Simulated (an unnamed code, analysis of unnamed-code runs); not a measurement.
# V_S (site 1) in SrAl2S4 (Cccm), charge +2, part 2 of 2

Aim: the structure, spin and electronic states of V_S (site 1) in SrAl2S4 (Cccm) with charge +2. The model is a cell of 56 host atoms with 1 S taken out.

unnamed code; plane-wave PAW DFT, PBEsol; relaxation and single points of a defect supercell at fixed charge in a uniform background.

So far: The structure; Relaxation, PBEsol.

### Step 3. Levels and charges at this geometry

Level of this step: plane-wave PAW DFT, PBEsol; single point of a charged defect supercell on the structure relaxed with PBEsol (unnamed code).

This run also reports how far each state near the gap is spread.

Contents of qp2.point/input.yaml:

```yaml
crystal:
  checkpoint: "../qp2.relax_smeared.run"
  host: checkpoint
total_charge: 2
basis:
  ecutwfc: 420
  xc_grid: 2
hamiltonian:
  xc: pbesol
kpoints:
  mp_grid: { grid: [1, 1, 1] }
scf:
  occupations: { method: fermi_dirac, width: 0.01 }
  max_iter: 60
output:
  forces: true
  eigenvalues: true
  charged_corrections:
    epsilon: [5.15, 4.65, 4.64]
    static_epsilon: [9.32, 8.46, 7.92]
    defect_position: [0.323636, 0.676364, 0.591067]
  eigenstates: { localisation: true }
  populations: true
  band_densities: [{ bands: [v1, v1] }, { bands: [c1, c1] }]
  write_density: true
  write_potential: true
  volumetric_format: npy
checkpoint:
  read: "../qp2.relax_smeared.run"
  write: "../qp2.point.run"
  compress: false
  write_wavefunctions: false
  write_every: 100000
```

Started as:

```bash
> dft run input.yaml --threads 4 --pin off --max-ram 7536MiB --backend cpu --events-out ev --progress --plain --runs-dir out
```

Numbers of over 12 decimals in the logs are rounded to 6 here.

Log:

```text
[...]
crystal.checkpoint: the structure is that of <dir>, a `relax` run, at its step 12: its result, under pbesol at a charge of 2 e; 55 atoms read, 0 with a starting moment; crystal.structure_sha256 for this input is
[...]
Crystal: 55 atoms, lattice volume = 1277.713 Å³
Basis set: ecut = 420 eV, 24919 PW (Γ), exchange–correlation on 200×162×160 points (8 copies of the dense FFT grid, shifted against one another)
Bands: 211, of which v1, the nominal top of the filled ones, is band 156 counted from 1 (155 counted from 0)
Symmetry: 1 space group operations
[...]
k-points: 1
[...]
SCF iter   1: F=—  HF=-63852.930175 eV  |F-HF|=—  |Δ(HF+E_count)|=         —  Δρ=7.07e-7  dr2=1.45e-8  ethr=1.47e-11  ⟨swp⟩=5.0  Hψ=508  notcnv=0
[...]
SCF iter   2: F=-63852.930175 eV  HF=-63852.930175 eV  |F-HF|=1.62e-8  |Δ(HF+E_count)|=   1.39e-8  Δρ=4.78e-7  dr2=7.35e-9  ethr=4.64e-12  ⟨swp⟩=8.0  Hψ=1081  notcnv=0
SCF 1 converged in 2 iterations: F = -63852.930175 eV  dr2 = 7.35e-9
[...]
SCF converged after 2 iterations
Free energy (F): -63852.930175 eV
[...]
Internal energy: -63852.930175 eV  (E = F + TS)
E sigma→0 (E₀):  -63852.930175 eV
Fermi energy:    5.681843 eV
[...]
--- Forces (eV/Å), atoms counted from 1 ---
  atom   1  Sr     0.00049874    -0.00081147    -0.00162547
  atom   2  Sr     0.00039889    -0.00025193    -0.00259107
  [... 3 atoms left out ...]
  atom   6  Sr     0.00043625    -0.00089988     0.00269301
  [... 3 atoms left out ...]
  atom  10  Al     0.00402419    -0.00083823     0.00015845
  [... 1 atom left out ...]
  atom  12  Al    -0.00050474     0.00374714     0.00000577
  atom  13  Al     0.00200021    -0.00138285    -0.00026079
  [... 14 atoms left out ...]
  atom  28  S     -0.00317423    -0.00219261    -0.00011569
  atom  29  S      0.00130444     0.00245760    -0.00016054
  atom  30  S     -0.00092270    -0.00449599     0.00036096
  [... 14 atoms left out ...]
  atom  45  S      0.00198759     0.00063463     0.00035895
  [... 9 atoms left out ...]
  atom  55  S      0.00185915     0.00106879    -0.00100781
  max |Σ_I F_I| component: 1.74e-5 eV/Å
[...]
F Makov-Payne    = n/a  (the rows are of the electrons' constant alone; dft place-levels tells what screens the charge)
[...]
--- Band table (eV) ---
[...]
--- Löwdin populations: 55 sites ---
  site symbol       q [e]
     0     Sr      8.2978
     1     Sr      8.2985
  [... 3 atoms left out ...]
     5     Sr      8.2985
  [... 3 atoms left out ...]
     9     Al      2.4060
  [... 1 atom left out ...]
    11     Al      2.4191
    12     Al      2.3833
  [... 14 atoms left out ...]
    27      S      6.4578
    28      S      6.5981
    29      S      6.5432
  [... 14 atoms left out ...]
    44      S      6.5301
  [... 9 atoms left out ...]
    54      S      6.5300
  spilling = 0.012199 (of n_electrons = 312.000000)
--- Band densities, each state counted as filled ---
  window                                       electrons  max residual (eV)  cut levels
  bands: [v1, v1]                               2.000000             1.3e-9           0
  bands: [c1, c1]                               2.000000             1.8e-4           0
```

The job ended after 5.3 s (4 threads of Arm Neoverse V2, shared host; peak memory 1.3 GiB; 19 s of CPU time).

States next to the filling edge at the first k-point, on the run's own zero (eigenstates.tsv). The participation number counts the atoms that a state is spread over, of 55; bands count from 0.

```csv
spin,band,energy (eV),occupation,participation,largest share on,share
both,150,3.947,2.00,19.2,S51,0.09
both,151,4.077,2.00,36.0,S25,0.04
both,152,4.130,2.00,18.6,S31,0.10
both,153,4.163,2.00,27.6,S36,0.08
both,154,4.255,2.00,19.1,S51,0.07
both,155,4.409,2.00,19.0,S37,0.07
both,156,6.955,0.00,4.3,Al13,0.45
both,157,7.631,0.00,13.5,Al10,0.16
both,158,8.105,0.00,38.6,Sr1,0.05
both,159,8.184,0.00,32.5,Al15,0.07
both,160,8.290,0.00,31.4,Al13,0.07
```

Under PBEsol at the zone centre alone, the highest filled state is spread over 19 of 55 atoms, and the lowest empty one, 2.55 eV above it, is spread over 4 of 55 atoms.

Valence electrons by atom (Löwdin), nearest atoms first, with the excess over far atoms of the same element, which can also hold differences between inequivalent host sites (the log counts sites from 0):

```csv
atom,distance from the centre (Å),electrons,excess
Al13,2.71,2.383,-0.058
S29,3.17,6.598,0.044
Sr6,3.23,8.299,-0.002
Sr2,3.24,8.299,-0.002
Al10,3.46,2.406,-0.035
S28,3.47,6.458,-0.096
S30,3.68,6.543,-0.011
Al12,3.77,2.419,-0.022
```

Smooth density of the highest filled band in the ab plane at fractional z = 0.591, through the centre, with atoms of Sr and Al and S within 0.45 Å of it.

Values in units of 1e-2 Å⁻³, 13 rows by 16 columns, each cell a mean:
```
0.0 0.0 0.0 0.0 0.0 0.0 0.0 0.0 0.0 0.1 0.0 0.1 0.1 0.0 0.0 0.0
0.0 0.0 0.0 0.0 0.0 0.0 0.1 0.0 0.0 0.3 0.1 0.0 0.0 0.0 0.0 0.0
0.0 0.0 0.0 0.0 0.0 0.0 0.0 0.0 0.0 0.1 0.1 0.5 0.4 0.0 0.0 0.0
0.2 0.1 0.0 0.0 0.0 0.0 0.0 0.0 0.0 0.0 0.0 0.6 2.3 0.6 0.4 0.0
0.5 1.2 0.1 0.0 0.0 0.0 0.0 0.0 0.0 0.0 0.0 0.1 0.8 1.9 3.6 0.2
0.2 1.6 0.6 0.1 0.0 0.0 0.0 0.0 0.0 0.0 0.0 0.0 0.0 0.5 2.4 0.5
0.0 0.2 0.2 0.1 0.1 0.0 0.0 0.0 0.0 0.0 0.0 0.0 0.0 0.0 0.2 0.1
0.0 0.2 0.0 0.0 0.0 0.0 0.0 0.0 0.0 0.0 0.0 0.0 0.0 0.1 0.0 0.0
0.0 0.2 0.2 0.2 0.1 0.0 0.0 0.0 0.0 0.0 0.0 0.0 0.0 0.0 0.0 0.0
0.0 0.0 0.0 0.7 1.3 0.1 0.0 0.0 0.1 0.0 0.0 0.0 0.0 0.0 0.0 0.0
0.0 0.0 0.0 0.3 2.0 1.4 1.6 0.1 0.4 0.4 0.0 0.0 0.0 0.0 0.0 0.0
0.0 0.0 0.0 0.0 0.1 1.3 4.0 0.5 0.5 2.1 0.4 0.0 0.0 0.0 0.0 0.0
0.0 0.0 0.0 0.0 0.0 0.1 0.7 0.3 0.1 0.8 0.5 0.1 0.0 0.0 0.0 0.0
```
Columns run along a (14.7 Å), rows up along b (12.0 Å). Atoms in or near the plane, at fractional coordinates: Sr at (0.37, 0.89), Sr at (0.87, 0.39), Al at (0.02, 0.98), Al at (0.62, 0.38), Al at (0.13, 0.37), Al at (0.63, 0.87), S at (0.84, 0.16), S at (0.34, 0.16), S at (0.84, 0.66).

Smooth density of the lowest empty band in the ab plane at fractional z = 0.591, through the centre, with atoms of Sr and Al and S within 0.45 Å of it.

Ten steps, logarithmic in the rise over the least value, from '0' (0.00 × 1e-2 Å⁻³) to '9' (2.86 × 1e-2 Å⁻³), each cell a mean:
```
33321011110012112211000000000000000000023
45431023333212332321100000000000000000002
24553134555543244211100000000000000001000
02342145666666533320000000000000000001100
00010256788777765221000000000000000001100
00001367888887776531000000000000000001110
00001467899998877653200000000001110000110
00000357899999887654310000000000111000010
00011135789999987765421000000000012110001
10013323578999987765431011000000001110001
11102453146788887766542012210000000000000
11210244313567777665543102320000000000000
11222012320134556555433101221000000000000
11222100110002334444322100111000000000000
11122110000000012222210000011000000110111
11112111000000000111100011111000000121011
11111111000000000000000012222100000000001
11111111000000000000000000122211011100000
11100000000111000000000000001122211100000
00000000000221100000000000000012321000000
00000000000122100000000000000001233332100
11000110000011100000000000000000023444322
33211111000000000000000000000000000123333
23321000000000001000000000000000000001233
```
Columns run along a (14.7 Å), rows up along b (12.0 Å). Atoms in or near the plane, at fractional coordinates: Sr at (0.37, 0.89), Sr at (0.87, 0.39), Al at (0.02, 0.98), Al at (0.62, 0.38), Al at (0.13, 0.37), Al at (0.63, 0.87), S at (0.84, 0.16), S at (0.34, 0.16), S at (0.84, 0.66).

Valence density in the ab plane at fractional z = 0.591, through the centre, with atoms of Sr and Al and S within 0.45 Å of it. It is the smooth field of the valence electrons, not physical close to the nuclei.

Values in e/Å³, 13 rows by 16 columns, each cell a mean:
```
0.1 0.2 0.2 0.1 0.1 0.9 0.9 0.1 0.1 0.2 0.3 0.2 0.0 0.0 0.0 0.1
0.1 0.1 0.1 0.0 0.0 0.9 2.4 0.8 0.1 0.2 0.1 0.1 0.0 0.0 0.0 0.0
0.0 0.1 0.0 0.0 0.0 0.1 0.8 0.7 0.1 0.1 0.1 0.3 0.3 0.1 0.0 0.0
0.1 0.1 0.0 0.0 0.0 0.0 0.0 0.1 0.1 0.1 0.1 0.2 0.9 0.7 0.2 0.0
0.1 0.4 0.2 0.0 0.0 0.0 0.0 0.0 0.2 0.4 0.2 0.1 0.6 0.8 0.7 0.1
0.1 0.5 0.7 0.2 0.0 0.0 0.0 0.0 0.1 0.6 0.8 0.2 0.1 0.5 0.5 0.1
0.1 0.2 0.5 0.2 0.0 0.0 0.0 0.0 0.1 0.3 0.6 0.3 0.1 0.3 0.2 0.1
0.1 0.2 0.2 0.1 0.0 0.0 0.0 0.0 0.1 0.1 0.2 0.2 0.1 1.2 1.8 0.3
0.1 0.2 0.1 0.2 0.1 0.0 0.0 0.0 0.0 0.1 0.1 0.2 0.1 0.4 1.9 1.0
0.1 0.1 0.1 0.3 0.7 0.3 0.0 0.0 0.0 0.1 0.1 0.3 0.6 0.4 0.2 0.3
0.2 0.2 0.1 0.1 0.8 0.8 0.4 0.0 0.1 0.2 0.1 0.1 0.8 0.8 0.5 0.1
0.2 0.7 0.5 0.1 0.3 0.8 0.7 0.1 0.1 0.6 0.5 0.1 0.2 0.8 0.9 0.2
0.2 0.5 0.7 0.2 0.1 0.2 0.3 0.1 0.1 0.4 0.7 0.3 0.0 0.1 0.3 0.2
```
Columns run along a (14.7 Å), rows up along b (12.0 Å). Atoms in or near the plane, at fractional coordinates: Sr at (0.37, 0.89), Sr at (0.87, 0.39), Al at (0.02, 0.98), Al at (0.62, 0.38), Al at (0.13, 0.37), Al at (0.63, 0.87), S at (0.84, 0.16), S at (0.34, 0.16), S at (0.84, 0.66).

From the caveats of place-levels on the PBEsol run of this state at the zone centre alone, each cut to its opening words:

- charge +2: it parts from the run at its places by a charge that spreads by about 1.6 Å along one vector (1.6 Å or more is wide), by its potential at epsilon [5.15, 4.65, [...]
- charge +2: its only k-point is the zone centre, where a defect's energies can be off by tenths of an eV or more
- charge +2: its alignment with the host at atomic sites is doubtful: the mean over the far sites moves by -0.1302 eV from their farther parts to their nearer, more than [...]
- charge +2: the far atoms show a dipole or second moment of the defect's charge, for which the correction takes or leaves out 0.482 eV: further moments aren't read, and [...]
- charge +2: its displacements don't fall off away from the defect: farther atoms stand 0.048 Å off the host's places

### Step 4. Summary of results

- charge: +2
- total moment: none, the run has no spin polarisation
- energy gained in the first finished relaxation of this state as set up: 2.56 eV, from the randomly displaced start
- largest displacement from the ideal sites: 1.17 Å
- atoms nearest to the centre: Al 2.71, S 3.17, Sr 3.23, Sr 3.24, Al 3.46, S 3.47 Å
- correction by place-levels, image charge and alignment (PBEsol): 0.44 eV
- highest filled state at the first k-point: spread over 19 of 55 atoms
- lowest empty state at the first k-point: 2.55 eV above it, spread over 4 of 55 atoms

In words: At charge +2 the cell relaxes by 2.56 eV from its start (a figure that depends in part on that start) in its first finished relaxation; after the last one (PBEsol) atoms stand up to 1.17 Å from the ideal sites; at the first k-point the highest filled state is spread over 19 of 55 atoms and the lowest empty one lies 2.55 eV above it. place-levels (PBEsol) holds charge +2 at 0 μB, and puts (+2/+1) at 1.16 eV above the valence top, with a gap of 3.80 eV. The energy fell by 2.562 eV from the randomly displaced start; against the sites as typed, Al10 ends farthest off, by 1.17 Å, once the mean shift is taken out. Against a neutral run at the same places, place-levels reads the difference in charge as narrow (1.60 Å where it is widest against the cell, wide from 1.60 Å); the carrier so read can be that of either run. Limits: sampling at the zone centre alone can move energies of charged and open-shell states by tenths of an eV or more in cells of this size; PBEsol makes the gap too small and tends to spread out bound carriers.

[Logs are printed without paths, hosts, clocks, repeated set-up lines and the standing remarks that a program may print on its own settings, such as how far it seeks lower states.]

[Hosts, paths, dates, database ids (printed as entryN), source tags and the programs' standing remarks are cut or masked in the printed files.]

[A defect's name tells the site on which it was built; relaxed atoms can leave that site.]

[For some hosts the program warned that the k-mesh of the response run may be too coarse for force constants and the static dielectric constant; such warnings are not shown here.]
